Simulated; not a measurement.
# Quasiparticle gap of InSe (layers cut from the bulk crystal), part 3 of 3

Aim: the quasiparticle gap of InSe (layers cut from the bulk crystal), starting from PBE.

PBE, then G0W0 on it, plane waves, PAW. Known limits of the many-body steps: not at the basis limit; coarse mesh for a sheet; no spin-orbit coupling.

So far. Step 3 (Bands along the symmetry lines): The gap is indirect, with the least direct gap 0.06 eV higher. Step 4 (G0W0 on the 6×6×1 mesh): The gap on the mesh goes from 0.84 eV to 1.36 eV, a correction of +0.52 eV. Between the two edge states, bare exchange in place of the xc potential would open the gap by 4.07 eV, and correlation takes back 3.55 eV. The start differs from the 0.78 eV found before because this mesh misses an edge.

## (5) What spin-orbit coupling does to the gap

The many-body steps leave out spin-orbit coupling, so its effect is taken from a two-component run, with twice the bands.

This step: DFT, PBE with spin-orbit coupling, plane waves, PAW.

input.yaml

```yaml
crystal:
  lattice:
    - [4.0343717176, 0.0, 0.0]
    - [-2.0171858588, 3.4938683957, 0.0]
    - [0.0, 0.0, 67.2]
  atoms:
    - { symbol: Se, position: [0.3333333333, 0.6666666667, 0.3362946616] }
    - { symbol: In, position: [0.6666666667, 0.3333333333, 0.3554941913] }
    - { symbol: In, position: [0.6666666667, 0.3333333333, 0.3970705408] }
    - { symbol: Se, position: [0.3333333333, 0.6666666667, 0.4162101768] }
    - { symbol: Se, position: [0.6666666667, 0.3333333333, 0.4601272497] }
    - { symbol: In, position: [0.0, 0.0, 0.4792241869] }
    - { symbol: In, position: [0.0, 0.0, 0.5207758131] }
    - { symbol: Se, position: [0.6666666667, 0.3333333333, 0.5398727503] }
    - { symbol: Se, position: [0.3333333333, 0.6666666667, 0.5837898232] }
    - { symbol: In, position: [0.6666666667, 0.3333333333, 0.6029294592] }
    - { symbol: In, position: [0.6666666667, 0.3333333333, 0.6445058087] }
    - { symbol: Se, position: [0.3333333333, 0.6666666667, 0.6637053384] }
  periodic: [true, true, false]
kpoints:
  mp_grid: { grid: [6, 6, 1] }
  band_path:
    path:
      - [0.0, 0.0, 0.0]
      - [0.5, 0.0, 0.0]
      - [0.3333333333, 0.3333333333, 0.0]
      - [0.1, 0.0, 0.0]
    npoints: 1
hamiltonian:
  xc: pbe
scf:
  occupations: { method: fermi_dirac, width: 0.02 }
  n_extra_bands: 16
magnetization:
  noncollinear: true
  spin_orbit: true
output:
  eigenvalues: true
  forces: true
  stress: true
```

Started as:

```
$ dft run input.yaml --threads 3 --pin off --max-ram 92160MiB --backend cuda --events-out ev --progress --plain --runs-dir out --devices 1 --max-vram 13GiB
```

Numbers of over 12 decimals in the logs are rounded to 6 here.

What it wrote:

```text
[...]
GPUs: using 1 of 1 available (devices: 1).
[...]
non-collinear run that drives no moment, with spin-orbit: no starting moment large enough to seed its density (crystal.atoms[].spin), no starting occupations that ask for one, no magnetisation constraint and no magnetic field, so the semilocal B_xc is pinned to zero
[...]
GPU FFT provider: cuFFT
GPU libraries: cuBLAS 13.8.2, cuFFT 12.4.0, cuSOLVER 12.3.4
Crystal: 12 atoms, lattice volume = 947.222 Å³
Basis set: ecut = 420 eV, 18573 PW (Γ), exchange–correlation on 54×54×900 points (8 copies of the dense FFT grid, shifted against one another)
Bands: 190, of which v1, the nominal top of the filled ones, is band 174 counted from 1 (173 counted from 0)
Symmetry: 12 space group operations + 12 with time reversal
[...]
k-points: 7 of 36 (time reversal used)
Projection manifold: j_resolved (fully-relativistic pseudo-atomic orbitals)
[...]
GPU buffer pool allocated for 328050 grid points (all kernels)
[...]
SCF iter   1: F=—  HF=-66421.572396 eV  |F-HF|=—  |Δ(HF+E_count)|=         —  Δρ=1.82e-2  dr2=5.98e0  dr2_m=0.00e0 (ungated)  ethr=3.10e-3  |M|=0.00e0 ∫|m|=0.00e0 μB  |m|>n=0.0e0 m-floor=0.0e0 τ_xc=0.0e0  β_m=0.30  ⟨swp⟩=10.6  Hψ=10125  notcnv=0
[...]
spin=Noncollinear: Resta preconditioning applied to the charge; magnetization (m_x, m_y, m_z) channels mix plain (no charge-response kernel on spin).
[...]
site 10: m = (+0.0000, +0.0000, +0.0000) μB, |m| = 0.0000 μB  (R = 1.10 Å)
  site 11: m = (+0.0000, +0.0000, +0.0000) μB, |m| = 0.0000 μB  (R = 1.10 Å)
Free energy (F): -66420.202633 eV
[...]
Internal energy: -66420.202633 eV  (E = F + TS)
E sigma→0 (E₀):  -66420.202633 eV
Fermi energy:    -5.089811 eV
[...]
--- Forces (eV/Å), atoms counted from 1 ---
  atom   1  Se    -0.00000000    -0.00000000    -0.07278957
  atom   2  In     0.00000000     0.00000000    -0.06576013
  atom   3  In     0.00000000     0.00000000    -0.00556222
  atom   4  Se    -0.00000000    -0.00000000    -0.02504397
  atom   5  Se    -0.00000000    -0.00000000     0.01610577
  atom   6  In     0.00000000     0.00000000    -0.00164629
  atom   7  In     0.00000000     0.00000000     0.00164629
  atom   8  Se    -0.00000000    -0.00000000    -0.01610577
  atom   9  Se    -0.00000000    -0.00000000     0.02504397
  atom  10  In     0.00000000     0.00000000     0.00556222
  atom  11  In     0.00000000     0.00000000     0.06576013
  atom  12  Se    -0.00000000    -0.00000000     0.07278957
  max |Σ_I F_I| component: 5.67e-17 eV/Å
--- 2D stress c σ (N/m, compression-positive) ---
        3.951065       0.000000       0.000000
        0.000000       3.951065       0.000000
        0.000000       0.000000       0.000000
  P = ½ c Tr σ = 3.9511 N/m
--- Band table (eV; the first three rows and the last of 7) ---
  k-point 0: bands = [... 170 lower, -6.0277, -6.0277, -5.5010, -5.5010, -4.6866, -4.6866, -4.1397, -4.1397, ... 12 higher]
  k-point 1: bands = [... 170 lower, -5.8606, -5.8606, -5.5511, -5.5511, -3.5962, -3.5962, -3.4382, -3.4382, ... 12 higher]
  k-point 2: bands = [... 170 lower, -6.3344, -6.3344, -6.2201, -6.2201, -3.6894, -3.6894, -3.6584, -3.6584, ... 12 higher]
  k-point 6: bands = [... 170 lower, -7.0117, -6.9311, -6.8893, -6.8294, -3.5605, -3.5159, -3.4353, -3.4103, ... 12 higher]
[key lines of the parts left out:]
SCF converged after 11 iterations
Magnetization: |M| = 0.0000 μB,  M = (+0.0000, +0.0000, +0.0000) μB
```

It took 12 s on 1 × NVIDIA H100 80GB HBM3 (shared by 6 runs) with 3 threads of AMD EPYC 7R13 (Zen 3), shared host; peak memory 1.7 GiB.

This step gave:

```yaml
gap: 0.7706 eV
valence_top_at: k = (0.100, 0.000, 0.000)
conduction_bottom_at: Γ
least_direct_gap: 0.8145 eV
cell_height: 67.2 Å
thickness_between_outer_atoms: 22.00 Å
ionisation_potential_top_face: 5.457 eV
electron_affinity_top_face: 4.687 eV
```

The gap stands −0.01 eV against PBE.

With spin-orbit coupling the PBE gap goes from 0.784 eV to 0.771 eV, a change of −0.013 eV, read at the same corners and edge points and on the mesh. Added to the G0W0 gap, 1.301 eV (1.359 eV on the mesh, less 0.058 eV for edges off it), it gives 1.288 eV.

## (6) Results

| Item | Value |
| --- | --- |
| PBE gap | 0.78 eV, indirect |
| G0W0 gap on the mesh | 1.36 eV, from k = Γ to k = Γ |
| G0W0 gap over the zone (rigid shift) | 1.30 eV |
| with the spin-orbit change | 1.29 eV |
| GW settings | 6×6×1 mesh, 1259 empty bands, screening to 70 eV |
| known limits | not at the basis limit; coarse mesh for a sheet |

In words: G0W0 changes the gap by +0.52 eV, from 0.84 eV to 1.36 eV on the mesh: the valence edge shifts by −0.28 eV and the conduction edge by +0.23 eV on the run's own scale; in a sheet such absolute shifts are far from their band limit. Z is 0.75 and 0.78 at the edges, as usual for well-defined quasiparticles. The GW step took 3.4 min, about 17 times the 12 s of the PBE step. The run is at finite bands, cutoff and mesh; with a second rung (590 bands and 38 eV gave 1.34 eV, 1346 bands and 70 eV 1.36 eV), a line in one over the bands estimates the limit at 1.38 eV on this mesh. The mesh in the plane is coarse for a sheet; gap and any exciton binding can still move on denser ones.

[Paths, hosts, dates, memory and timing lines, banners, echoed tables and standing remarks are left out of the program output.]

[Logs are printed without paths, hosts, clocks, repeated set-up lines and the standing remarks that a program may print on its own settings, such as how far it seeks lower states.]

[Runs of the session that timed out or met a known fault of the program may be left out.]

[Cells called generated may have been cut or substituted from an entry of the Crystallography Open Database or the Materials Project.]

[Hosts, paths, dates, database ids (printed as entryN), source tags and the programs' standing remarks are cut or masked in the printed files.]
